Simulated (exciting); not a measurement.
Two BSE runs for the Cl L₂,₃ edge of CaCl2 (Hydrophilite), space group Pnnm. Run A: exciting, all-electron LAPW+lo, LDA, exchange and screened direct term (singlet BSE), 2×2×3 shifted k points, 65 conduction bands, |G+q| up to 3 bohr⁻¹ (2.5 in the exchange term), full RPA screening with nempty = 105, Lorentzian half width 0.45 eV. Run B differs in one setting: k mesh, kernel cutoff, basis, band set, screening or width.

Energy from the Kohn–Sham onset, core level to the lowest empty state found on the meshes used; one zero for both, scaled to A's maximum:

```tsv
E (eV)	A	B
-6.0	0.02	0.04
-5.5	0.02	0.05
-5.0	0.02	0.06
-4.5	0.02	0.07
-4.0	0.03	0.08
-3.5	0.04	0.10
-3.0	0.05	0.12
-2.5	0.08	0.16
-2.0	0.16	0.21
-1.5	0.38	0.26
-1.0	0.38	0.30
-0.5	0.28	0.32
0.0	0.35	0.34
0.5	0.42	0.37
1.0	0.35	0.39
1.5	0.39	0.42
2.0	0.48	0.46
2.5	0.47	0.50
3.0	0.57	0.55
3.5	0.76	0.60
4.0	0.76	0.64
4.5	0.69	0.66
5.0	0.73	0.68
5.5	0.78	0.71
6.0	0.82	0.73
6.5	0.83	0.76
7.0	0.88	0.78
7.5	0.92	0.79
8.0	1.00	0.80
8.5	0.91	0.78
9.0	0.83	0.75
9.5	0.82	0.72
10.0	0.74	0.68
10.5	0.64	0.64
11.0	0.57	0.61
11.5	0.60	0.59
12.0	0.61	0.58
12.5	0.58	0.56
13.0	0.58	0.55
13.5	0.59	0.54
14.0	0.56	0.52
14.5	0.53	0.50
15.0	0.49	0.47
15.5	0.44	0.45
16.0	0.44	0.44
16.5	0.44	0.42
17.0	0.44	0.41
17.5	0.43	0.40
18.0	0.42	0.38
```

The database entry behind the starting cell differs from later determinations by our own check (axes up to 0.7 % off later determinations), so it need not match the best structure at ambient conditions.

Q: Which is the likeliest?

The half width (eV) from 0.45 to 1.35. The spectrum differs from run A by 12 % r.m.s. The highest maximum lies at 7.8 eV (0.80), against 8.0 eV (1.00). Only the width of each line changes; the area stays. A table step wider than the lines misses their tops. Other settings could leave a like mark; this is the change that was made.

Measured cost of this study's runs, whether or not they are used above (exciting, LDA, LAPW, CaCl2, 6 atoms), on shared hosts:

| run | k-mesh | empty bands | hardware | runs | wall time |
| --- | --- | --- | --- | --- | --- |
| SCF | 3×2×4 | – | 2 MPI ranks of Arm Neoverse V2 | 2 | 57 to 58 s each |
| core-level BSE | 2×2×3 | 65 | 2 MPI ranks of Arm Neoverse V2 | 1 | 40 min |
| core-level BSE, from stored matrix elements | 2×2×3 | 65 | 2 threads of Arm Neoverse V2 | 1 | 75 s |

Each time is that of one step. Some steps read the files of earlier runs, which need not all be listed here.

[Banner, clock and machine lines of the logs are left out without a mark of their own.]

[Logs are printed without paths, hosts, clocks, repeated set-up lines and the standing remarks that a program may print on its own settings, such as how far it seeks lower states.]

[Hosts, paths, dates, database ids (printed as entryN), source tags and the programs' standing remarks are cut or masked in the printed files.]
